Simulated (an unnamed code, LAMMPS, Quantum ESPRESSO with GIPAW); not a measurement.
# Al4B6Ca2Na4O19: from melt to NMR spectrum, part 3 of 3

LAMMPS, the unnamed code and Quantum ESPRESSO with GIPAW; PBE.

So far. Step 3 (Electric field gradients): The largest coupling is 13.5 MHz, on Al3 (Al[4]).

### Step 5. Magnetic response

Level of this step: DFT, PBE, plane-wave PAW (pslibrary 1.0.0 recipes), scalar-relativistic, GIPAW shieldings (Quantum ESPRESSO with GIPAW).

Linear response to a magnetic field of long wavelength gives the induced current, and from it the shielding tensor of every atom at once.

The input, nmr.in:

```
&inputgipaw
  job = 'nmr'
  prefix = 'x'
  tmp_dir = './tmp/'
  restart_mode = 'from_scratch'
  verbosity = 'low'
  q_gipaw = 0.01
  spline_ps = .true.
  conv_threshold = 1.0d-12
  use_nmr_macroscopic_shape = .true.
  pawproj(1) = .true.
  pawproj(2) = .true.
  pawproj(3) = .true.
  pawproj(4) = .true.
  pawproj(5) = .true.
/
```

On the command line:

```
$ mpirun -np 4 gipaw.x -in nmr.in > nmr.out
```

Log:

```text
[banner, memory and clock lines left out]
[a note of our patched build left out]

     Parallelizing q-star over 1 images

     IMPORTANT: XC functional enforced from input :
     Exchange-correlation= PBE
                           (   1   4   3   4   0   0   0)
     Any further DFT definition will be discarded
     Please, verify this is what you really want

     Check: negative core charge=   -0.000001

     negative rho (up, down):  4.486E-05 0.000E+00
[...]
projs nearly linearly dependent: l=0  n1,n2= 1, 2  s=  0.99170024
[...]
alpha_pv=    101.0269 eV

     spline_ps is .false., expect some extrapolation errors

     q-space interpolation up to    84.00 Rydberg

     GIPAW job: nmr
     NMR macroscopic correction: yes
             0.6667          0.0000          0.0000
             0.0000          0.6667          0.0000
             0.0000          0.0000          0.6667
[...]
Computing the magnetic susceptibility     isolve=0    ethr=  0.1000E-11
     Starting from scratch
     k-point #    1 of     1      pool #  1

     End of magnetic susceptibility calculation

     f-sum rule (1st term):
          -180.7995          0.2656          0.1620
             0.2599       -180.7516          0.2182
             0.1715          0.2243       -180.8039

     f-sum rule (2nd term):
            -5.2953         -0.0083         -0.0036
            -0.0080         -5.2658         -0.0045
            -0.0033         -0.0044         -5.2218

     f-sum rule (should be  -186.0791):
          -186.0948          0.2573          0.1583
             0.2519       -186.0174          0.2138
             0.1682          0.2199       -186.0258

[... susceptibilities left out ...]
     Contributions to the NMR chemical shifts: -------------------------------

     Macroscopic shape contribution in ppm:                    7.70
             7.4846          0.0520          0.0709
             0.1125          7.8232          0.0738
             0.0982          0.0781          7.7992

     Core contribution in ppm:

     Atom  1  Al  pos: (  0.629032  0.398142  0.706511)  core sigma:         766.76
     Atom  2  Al  pos: (  0.262530  0.072887  0.191264)  core sigma:         766.76
     Atom  3  Al  pos: (  0.238156  0.544924  0.790201)  core sigma:         766.76
     Atom  4  Al  pos: (  0.549690  0.265255  0.022512)  core sigma:         766.76
     Atom  5  B   pos: (  0.264548  0.970959  0.554618)  core sigma:         165.26
     Atom  6  B   pos: (  0.286396  0.326282  0.472629)  core sigma:         165.26
     Atom  7  B   pos: (  0.602934  0.878924  0.475201)  core sigma:         165.26
     Atom  8  B   pos: (  0.658539  0.366384  0.388199)  core sigma:         165.26
     Atom  9  B   pos: (  0.883079  0.629236  0.857076)  core sigma:         165.26
     Atom 10  B   pos: (  0.121993  0.870325  0.897484)  core sigma:         165.26
     Atom 11  Ca  pos: (  0.940678  0.138679  0.671269)  core sigma:        1265.05
     Atom 12  Ca  pos: (  0.338047  0.640729  0.263037)  core sigma:        1265.05
     Atom 13  Na  pos: (  0.962244  0.319508  0.099010)  core sigma:         377.27
     Atom 14  Na  pos: (  0.548442  0.874092  0.863966)  core sigma:         377.27
     Atom 15  Na  pos: (  0.790116  0.928710  0.182133)  core sigma:         377.27
     Atom 16  Na  pos: (  0.929276  0.690818  0.502321)  core sigma:         377.27
     Atom 17  O   pos: (  0.762192  0.970935  0.496491)  core sigma:         271.07
     Atom 18  O   pos: (  0.499058  0.345703  0.493106)  core sigma:         271.07
     Atom 19  O   pos: (  1.008245  0.488106  0.848165)  core sigma:         271.07
     Atom 20  O   pos: (  0.452172  0.920930  0.587410)  core sigma:         271.07
     Atom 21  O   pos: (  0.713140  0.613166  0.786385)  core sigma:         271.07
[...]
Atom 35  O   pos: (  0.242883  0.306838  0.275346)  core sigma:         271.07

     Bare contribution in ppm:

[...]
Atom 11  Ca  pos: (  0.940678  0.138679  0.671269)  Total sigma:        1068.48
[...]
Ca     11    anisotropy:    123.97    eta:    0.6457
[...]
Atom 12  Ca  pos: (  0.338047  0.640729  0.263037)  Total sigma:        1067.15
[...]
Ca     12    anisotropy:    110.35    eta:    0.9199
[...]
Atom 13  Na  pos: (  0.962244  0.319508  0.099010)  Total sigma:         542.62
[...]
Na     13    anisotropy:    -22.73    eta:    0.6081
[...]
Atom 14  Na  pos: (  0.548442  0.874092  0.863966)  Total sigma:         537.50
[...]
Na     14    anisotropy:    -30.49    eta:    0.8785
[...]
Atom 15  Na  pos: (  0.790116  0.928710  0.182133)  Total sigma:         546.58
[...]
Na     15    anisotropy:     31.74    eta:    0.9139
[...]
Atom 16  Na  pos: (  0.929276  0.690818  0.502321)  Total sigma:         554.98
[...]
Na     16    anisotropy:     16.29    eta:    0.8705
[...]
Atom 17  O   pos: (  0.762192  0.970935  0.496491)  Total sigma:         114.78
[...]
O      17    anisotropy:   -135.14    eta:    0.3302
[...]
Atom 18  O   pos: (  0.499058  0.345703  0.493106)  Total sigma:         132.94
[...]
O      18    anisotropy:    -98.99    eta:    0.5164
[...]
Atom 19  O   pos: (  1.008245  0.488106  0.848165)  Total sigma:         171.06
[...]
O      19    anisotropy:    133.70    eta:    0.6939
[...]
Atom 20  O   pos: (  0.452172  0.920930  0.587410)  Total sigma:         174.78
[...]
O      20    anisotropy:    -81.27    eta:    0.7755
[...]
Atom 21  O   pos: (  0.713140  0.613166  0.786385)  Total sigma:         160.12
[...]
O      21    anisotropy:    132.13    eta:    0.9168
[...]
Atom 22  O   pos: (  0.929656  0.795341  0.930284)  Total sigma:         142.43
[...]
O      22    anisotropy:   -116.82    eta:    0.9849
[...]
Atom 23  O   pos: (  0.261242  0.734341  0.949241)  Total sigma:         152.43
[...]
O      23    anisotropy:     88.78    eta:    0.5107
[...]
Atom 24  O   pos: (  0.208003  0.913916  0.365430)  Total sigma:         156.70
[...]
O      24    anisotropy:     63.10    eta:    0.8032
[...]
Atom 25  O   pos: (  0.800803  0.385580  0.506079)  Total sigma:         143.41
[...]
O      25    anisotropy:   -113.89    eta:    0.9029
[...]
Atom 26  O   pos: (  0.715128  0.225192  0.855124)  Total sigma:         173.77
[...]
O      26    anisotropy:    114.78    eta:    0.4067
[...]
Atom 27  O   pos: (  0.483730  0.056899  0.107486)  Total sigma:         215.11
[...]
O      27    anisotropy:    -73.04    eta:    0.2083
[...]
Atom 28  O   pos: (  0.422973  0.408167  0.868717)  Total sigma:         208.96
[...]
O      28    anisotropy:     52.77    eta:    0.6696
[...]
Atom 29  O   pos: (  0.597670  0.739874  0.351466)  Total sigma:          60.74
[...]
O      29    anisotropy:   -142.37    eta:    0.5884
[...]
Atom 30  O   pos: (  0.665586  0.373961  0.204537)  Total sigma:         202.62
[...]
O      30    anisotropy:   -115.07    eta:    0.8732
[...]
Atom 31  O   pos: (  0.117881  0.042320  0.000382)  Total sigma:         220.55
[...]
O      31    anisotropy:     36.60    eta:    0.5664
[...]
Atom 32  O   pos: (  0.231591  0.171168  0.576479)  Total sigma:         141.21
[...]
O      32    anisotropy:    -79.95    eta:    0.3453
[...]
Atom 33  O   pos: (  0.226610  0.503725  0.546827)  Total sigma:         165.13
[...]
O      33    anisotropy:    -45.39    eta:    0.3872
[...]
Atom 34  O   pos: (  0.133498  0.885901  0.691883)  Total sigma:         138.91
[...]
O      34    anisotropy:    -24.30    eta:    0.4033
[...]
Atom 35  O   pos: (  0.242883  0.306838  0.275346)  Total sigma:         193.66
[...]
O      35    anisotropy:    -48.87    eta:    0.6540
[...]
```

This build of gipaw.x prints that it isn't audited and that its numbers are no references by themselves.

The f-sum rule, a check on cutoff and mesh, is missed by at most 0.062 electrons on its diagonal, or 0.002 an atom. Its off-diagonal terms don't vanish on a single k-point.

### Step 6. Sites, surroundings and shifts

To read the numbers as a spectroscopist would, each atom is sorted by its first and second neighbours.

Reference lines, from the same functional and files: 27Al: δ = (560.1 − σ) / 0.902, zero at aqueous Al3+, fitted to 7 measured sites in Al2O3, Al2PO4(OH)3, Al2SiO5, AlOOH, AlPO4 and Na2Al2B2O7, with a scatter of 4.1 ppm (standard error over the points kept); 11B: δ = (94.1 − σ) / 0.982, zero at BF3·OEt2, fitted to 4 measured sites in BN, Ca(BH4)2, CaB2Si2O8 and Na2Al2B2O7, with a scatter of 0.18 ppm (standard error over the points kept); 23Na: δ = (557.0 − σ) / 1.351, zero at aqueous Na+, fitted to 4 measured sites in Na2S, NaCl, NaF and NaOH, with a scatter of 2.5 ppm (standard error over the points kept). Those crystals were relaxed in atoms and cell by the unnamed code on the PAW set used for this model (soft_2). The σ that goes into the lines is σ_iso plus the shape term of a spherical sample, 7.7 ppm here. No line is used for 43Ca: fewer than four measured compounds were at hand. NaBH4 (an ordered model of a disordered phase, 8 ppm off the line) was left out of the boron fit. Of the shifts, some of 27Al (fitted from 12.6 to 70.3 ppm) and some of 23Na (fitted from 7.17 to 49.8 ppm) lie beyond the fitted range, where the error can exceed the scatter.

The shape term of the log (7.70 ppm) is taken off the shieldings. Neighbours count within bond cut-offs, each next neighbour once, also across a shared edge; Qn counts bridges to any network cation, and angles are those at anions between two network cations; modifiers count anions within a fixed reach (Li 2.6, Na and Ca 3.0, Sr 3.2, Ba 3.4, K 3.45 Å to O), and bonds to H stay out of an anion's mean; (×n) marks like atoms. Qn is a tetrahedron with n bridging anions; a number in brackets is a coordination number. C_Q is for 27Al, 11B, 23Na, 17O and 43Ca.

```tsv
atom	surroundings	further	mean bond (Å)	bridge angle (°)	σ_iso (ppm)	span (ppm)	δ_iso (ppm)	C_Q (MHz)	η_Q
Al1	Al[5]	next 2 Al, 3 B (an anion bridges three) (a shared edge)	1.876	101	503.4	90.5	54.3	4.35	0.52
Al2	Al[4]	next 1 Al, 3 B	1.791	114	471.5	34.7	89.7	5.43	0.96
Al3	Al[4]	next 2 Al, 3 B (an anion bridges three)	1.813	115	488.0	33.7	71.4	13.46	0.35
Al4	Al[4]	next 3 Al, 1 B (an anion bridges three) (a shared edge)	1.772	113	478.4	58.3	82.0	-9.22	0.54
B5	B[4]	next 1 Al, 3 B	1.504	130	85.8	7.7	0.6	-0.28	0.69
B6	B[4]	next 3 Al, 2 B (an anion bridges three)	1.502	122	84.1	15.6	2.3	1.08	0.42
B7	B[3]	next 1 B	1.388	135	66.6	33.7	20.2	2.49	0.39
B8	B[3]	next 2 Al, 1 B (an anion bridges three) (a shared edge)	1.383	112	69.6	40.6	17.1	2.40	0.47
B9	B[3]	next 2 Al, 1 B	1.381	119	66.1	12.6	20.7	2.54	0.16
B10	B[4]	next 2 Al, 2 B	1.509	121	83.1	12.9	3.3	-0.52	0.62
Ca11	Ca[7]	-	2.471	-	1061	151	-	5.17	0.56
Ca12	Ca[5]	-	2.406	-	1059	144	-	2.53	0.99
Na13	Na[5]	-	2.436	-	534.9	27.7	10.6	2.79	0.29
Na14	Na[6]	-	2.511	-	529.8	39.2	14.4	-3.42	0.60
Na15	Na[5]	-	2.490	-	538.9	41.6	7.7	-4.87	0.27
Na16	Na[7]	-	2.602	-	547.3	21.2	1.5	4.77	0.44
O17	non-bridging B-O	near 1 Ca, 2 Na	1.367	-	107.1	-	-	4.05	0.55
O18	O on 3 (AlBB)	-	1.629	-	125.2	-	-	-4.51	0.91
O19	bridging Al-O-B	near 1 Ca, 1 Na	1.598	118	163.4	-	-	4.57	0.92
O20	bridging B-O-B	near 1 Na	1.438	135	167.1	-	-	-6.93	0.63
O21	bridging Al-O-B	near 2 Na	1.584	121	152.4	-	-	-3.92	0.64
O22	bridging B-O-B	near 2 Na	1.464	119	134.7	-	-	-4.80	0.84
O23	bridging Al-O-B	near 1 Ca, 1 Na	1.661	107	144.7	-	-	-3.98	0.90
O24	bridging Al-O-B	near 1 Ca, 1 Na	1.653	115	149.0	-	-	-4.32	0.70
O25	bridging Al-O-B	near 1 Ca, 1 Na	1.662	89	135.7	-	-	-2.84	0.36
O26	bridging Al-O-Al	near 1 Ca, 2 Na	1.781	94	166.1	-	-	-1.89	0.87
O27	bridging Al-O-Al	near 2 Na	1.741	109	207.4	-	-	2.50	0.16
O28	O on 3 (AlAlAl)	-	1.848	-	201.3	-	-	3.90	0.48
O29	non-bridging B-O	near 1 Ca, 2 Na	1.375	-	53.0	-	-	3.48	0.75
O30	bridging Al-O-B	near 1 Na	1.571	136	194.9	-	-	-4.38	0.39
O31	bridging Al-O-B	near 1 Ca, 2 Na	1.632	120	212.8	-	-	-5.22	0.57
O32	bridging B-O-B	near 1 Ca	1.472	133	133.5	-	-	-6.67	0.48
O33	bridging Al-O-B	near 1 Ca, 1 Na	1.656	120	157.4	-	-	-5.12	0.68
O34	bridging B-O-B	near 1 Ca, 1 Na	1.530	136	131.2	-	-	-6.68	0.32
O35	bridging Al-O-B	near 1 Ca, 1 Na	1.670	114	186.0	-	-	-4.39	0.54
```

Gathered by surroundings (P_Q = |C_Q| (1 + η²/3)^½):

```tsv
nucleus	surroundings	atoms	scale	mean (ppm)	range (ppm)	mean P_Q (MHz)
27Al	Al[4]	3	δ_iso	81.1	71.4 to 89.7	9.87
27Al	Al[5]	1	δ_iso	54.3	-	4.54
11B	B[3]	3	δ_iso	19.3	17.1 to 20.7	2.53
11B	B[4]	3	δ_iso	2.1	0.6 to 3.3	0.65
23Na	Na[6]	1	δ_iso	14.4	-	3.62
23Na	Na[5]	2	δ_iso	9.2	7.7 to 10.6	3.88
23Na	Na[7]	1	δ_iso	1.5	-	4.92
17O	non-bridging B-O	2	σ_iso	80.1	53.0 to 107.1	4.02
17O	O on 3 (AlBB)	1	σ_iso	125.2	-	5.09
17O	bridging B-O-B	4	σ_iso	141.6	131.2 to 167.1	6.60
17O	bridging Al-O-B	9	σ_iso	166.3	135.7 to 212.8	4.61
17O	bridging Al-O-Al	2	σ_iso	186.7	166.1 to 207.4	2.31
17O	O on 3 (AlAlAl)	1	σ_iso	201.3	-	4.05
43Ca	Ca[5]	1	σ_iso	1059	-	2.92
43Ca	Ca[7]	1	σ_iso	1061	-	5.43
```

Simulated spectrum: 27Al fast MAS, 23.5 T (260.9 MHz), central transition to second order, lines broadened by 2 ppm; rigid lattice, with dipolar and J couplings and satellite transitions left out.

```json
{"δ (ppm)": "100.1", "intensity": "0.00"}
{"δ (ppm)": "97.8", "intensity": "0.00"}
{"δ (ppm)": "95.5", "intensity": "0.00"}
{"δ (ppm)": "93.2", "intensity": "0.01"}
{"δ (ppm)": "90.9", "intensity": "0.04"}
{"δ (ppm)": "88.6", "intensity": "0.31"}
{"δ (ppm)": "86.4", "intensity": "0.65"}
{"δ (ppm)": "86.2", "intensity": "0.66"}
{"δ (ppm)": "84.1", "intensity": "0.28"}
{"δ (ppm)": "81.8", "intensity": "0.12"}
{"δ (ppm)": "79.5", "intensity": "0.16"}
{"δ (ppm)": "77.2", "intensity": "0.22"}
{"δ (ppm)": "75.5", "intensity": "0.28"}
{"δ (ppm)": "74.9", "intensity": "0.27"}
{"δ (ppm)": "72.7", "intensity": "0.26"}
{"δ (ppm)": "70.4", "intensity": "0.20"}
{"δ (ppm)": "68.1", "intensity": "0.18"}
{"δ (ppm)": "65.8", "intensity": "0.15"}
{"δ (ppm)": "63.5", "intensity": "0.14"}
{"δ (ppm)": "61.2", "intensity": "0.16"}
{"δ (ppm)": "59.0", "intensity": "0.13"}
{"δ (ppm)": "56.7", "intensity": "0.13"}
{"δ (ppm)": "54.4", "intensity": "0.43"}
{"δ (ppm)": "52.5", "intensity": "1.00"}
{"δ (ppm)": "52.1", "intensity": "0.95"}
{"δ (ppm)": "49.8", "intensity": "0.26"}
{"δ (ppm)": "47.5", "intensity": "0.13"}
{"δ (ppm)": "45.3", "intensity": "0.08"}
{"δ (ppm)": "43.0", "intensity": "0.06"}
{"δ (ppm)": "40.7", "intensity": "0.02"}
{"δ (ppm)": "38.4", "intensity": "0.02"}
{"δ (ppm)": "36.1", "intensity": "0.01"}
{"δ (ppm)": "33.8", "intensity": "0.01"}
{"δ (ppm)": "31.6", "intensity": "0.01"}
{"δ (ppm)": "29.3", "intensity": "0.00"}
{"δ (ppm)": "27.0", "intensity": "0.00"}
{"δ (ppm)": "24.7", "intensity": "0.00"}
{"δ (ppm)": "22.4", "intensity": "0.00"}
{"δ (ppm)": "20.3", "intensity": "0.00"}
```

Well-separated maxima, weaker and overlapping ones left out (ppm: height): 86.2: 0.66, 75.5: 0.28, 52.5: 1.00.

Simulated spectrum: 11B fast MAS, 11.7 T (159.9 MHz), central transition to second order, lines broadened by 1.2 ppm; rigid lattice, with dipolar and J couplings and satellite transitions left out.

δ (ppm), intensity and a bar:
```
     25.0       0.00 
     24.1       0.00 
     23.2       0.00 
     22.3       0.00 
     21.4       0.00 
     20.5       0.01 
     19.6       0.04 #
     18.7       0.14 ####
     17.8       0.20 ######
     16.9       0.21 ######
     16.0       0.24 #######
     15.2       0.24 #######
     14.3       0.24 #######
     13.4       0.26 ########
     12.5       0.29 #########
     11.7       0.31 #########
     11.6       0.31 #########
     10.7       0.25 #######
      9.8       0.19 ######
      8.9       0.15 #####
      8.0       0.10 ###
      7.1       0.08 ##
      6.2       0.07 ##
      5.3       0.05 ##
      4.4       0.07 ##
      3.5       0.43 #############
      3.0       0.68 ####################
      2.6       0.57 #################
      1.7       0.45 ##############
      0.8       0.94 ############################
      0.6       1.00 ##############################
     -0.1       0.50 ###############
     -0.9       0.06 ##
     -1.8       0.02 #
     -2.7       0.01 
     -3.6       0.01 
     -4.5       0.00 
     -5.4       0.00 
     -6.2       0.00
```

Well-separated maxima, weaker and overlapping ones left out (ppm: height): 11.7: 0.31, 3.0: 0.68, 0.6: 1.00.

Simulated spectrum: 23Na fast MAS, 20 T (225.4 MHz), central transition to second order, lines broadened by 5 ppm; rigid lattice, with dipolar and J couplings and satellite transitions left out.

(δ (ppm), intensity): (35.7, 0.00), (33.3, 0.00), (30.9, 0.00), (28.5, 0.00), (26.0, 0.01), (23.6, 0.01), (21.2, 0.01), (18.7, 0.02), (16.3, 0.06), (13.9, 0.20), (11.5, 0.47), (9.0, 0.86), (7.0, 1.00), (6.6, 1.00), (4.2, 0.80), (1.8, 0.56), (-0.7, 0.44), (-3.1, 0.41), (-5.5, 0.45), (-7.8, 0.47), (-8.0, 0.47), (-10.4, 0.43), (-12.8, 0.35), (-15.2, 0.26), (-17.7, 0.18), (-20.1, 0.11), (-22.5, 0.06), (-25.0, 0.04), (-27.4, 0.02), (-29.8, 0.01), (-32.2, 0.00), (-34.7, 0.00), (-37.1, 0.00), (-39.5, 0.00), (-41.9, 0.00), (-44.4, 0.00), (-46.8, 0.00), (-49.0, 0.00)

Well-separated maxima, weaker and overlapping ones left out (ppm: height): 7.0: 1.00, -7.8: 0.47.

### Step 7. Beside measured glasses

The compositions differ from the model's, so these are comparisons of like units and no test of the model as a whole.

```tsv
nucleus	unit	quantity	model, mean	atoms	measured	in	source
11B	B[4]	δ_iso	2.1 ppm	3	0 ppm	magnesium, lithium, and sodium aluminoborate glasses	“Structural Dependence of Chemical Durability in Modified Aluminoborate Glasses” (2018; arxiv:1805.05191)
```

### Step 8. Summary of results

| Quantity | Value |
| --- | --- |
| non-bridging anions per network cation | 0.20 |
| share of four-coordinate boron | 3 of 6 |
| 27Al, Al with 4 neighbours | 3 atoms, mean δ_iso 81.1 ppm, mean P_Q 9.87 MHz |
| 27Al, Al with 5 neighbours | 1 atom, mean δ_iso 54.3 ppm, mean P_Q 4.54 MHz |
| 11B, B with 3 neighbours | 3 atoms, mean δ_iso 19.3 ppm, mean P_Q 2.53 MHz |
| 11B, B with 4 neighbours | 3 atoms, mean δ_iso 2.1 ppm, mean P_Q 0.65 MHz |
| 23Na, Na with 6 neighbours | 1 atom, mean δ_iso 14.4 ppm, mean P_Q 3.62 MHz |
| 23Na, Na with 5 neighbours | 2 atoms, mean δ_iso 9.2 ppm, mean P_Q 3.88 MHz |
| 23Na, Na with 7 neighbours | 1 atom, mean δ_iso 1.5 ppm, mean P_Q 4.92 MHz |
| 17O, non-bridging B-O | 2 atoms, mean σ_iso 80.1 ppm, mean P_Q 4.02 MHz |
| 17O, O on 3 (AlBB) | 1 atom, mean σ_iso 125.2 ppm, mean P_Q 5.09 MHz |
| 17O, bridging B-O-B | 4 atoms, mean σ_iso 141.6 ppm, mean P_Q 6.60 MHz |
| 17O, bridging Al-O-B | 9 atoms, mean σ_iso 166.3 ppm, mean P_Q 4.61 MHz |
| 17O, bridging Al-O-Al | 2 atoms, mean σ_iso 186.7 ppm, mean P_Q 2.31 MHz |
| 17O, O on 3 (AlAlAl) | 1 atom, mean σ_iso 201.3 ppm, mean P_Q 4.05 MHz |
| 43Ca, Ca with 5 neighbours | 1 atom, mean σ_iso 1059 ppm, mean P_Q 2.92 MHz |
| 43Ca, Ca with 7 neighbours | 1 atom, mean σ_iso 1061 ppm, mean P_Q 5.43 MHz |

In words: The 35 atoms fall into 15 classes of surroundings; 27Al covers δ_iso 54.3 to 89.7 ppm over Al[4] and Al[5]. Higher coordination shields Al: the mean shift drops by 27 ppm for each further neighbour, judged on single atoms in some classes. Higher coordination shields B: the mean shift drops by 17 ppm for each further neighbour. Planar BO3 has the far larger coupling (P_Q 2.5 against 0.7 MHz), which broadens its line and pulls it towards the narrow BO4 line, the more so the weaker the magnet. Non-bridging oxygens have smaller couplings than bridging ones (mean P_Q 4.0 against 4.8 MHz), as their bonds to the modifiers are more ionic. The cell shrank by 3.0 % in volume. The model's mean 11B shift in B[4] lies 2.1 ppm from the measured value. A cell this small, quenched at 20 K/ps, samples local units but gives no reliable shares of them. Strain and the lack of motion tend to raise the couplings of tetrahedral and modifier sites above measured ones. The cell's shape was held, which leaves principal stresses that differ by up to 5.6 GPa. In tests on four oxide crystals this set-up gave field gradients 4 to 9 % above those of a second PAW code at oxygen, and 6 % below at Al in corundum. Semilocal functionals place the empty d states of Ca too low, which deshields neighbouring O and F too much. The response used a single k-point, (¼, ¼, ¼). In tests on three oxide cells of about 25 atoms that left errors of 1 to 3.5 ppm on Si and Al, under 1 ppm on B, Li and H and 5 to 12 ppm on O (r.m.s., against a shifted 2×2×2 mesh); other nuclei were not tested. Spans missed by up to 10 ppm on Si and Al and by tens of ppm on O, so none are given for anions.

[Banner, clock, file and message-heading lines were taken out of the pw.x and gipaw.x logs.]

[Logs are printed without paths, hosts, clocks, repeated set-up lines and the standing remarks that a program may print on its own settings, such as how far it seeks lower states.]

[Hosts, paths, dates, database ids (printed as entryN), source tags and the programs' standing remarks are cut or masked in the printed files.]

[Where a shifted k mesh is named, it is that of the shielding runs; field gradients and relaxations by the unnamed code can have run on the unshifted mesh.]

[This study's Quantum ESPRESSO runs used a patched development version (8.0dev).]
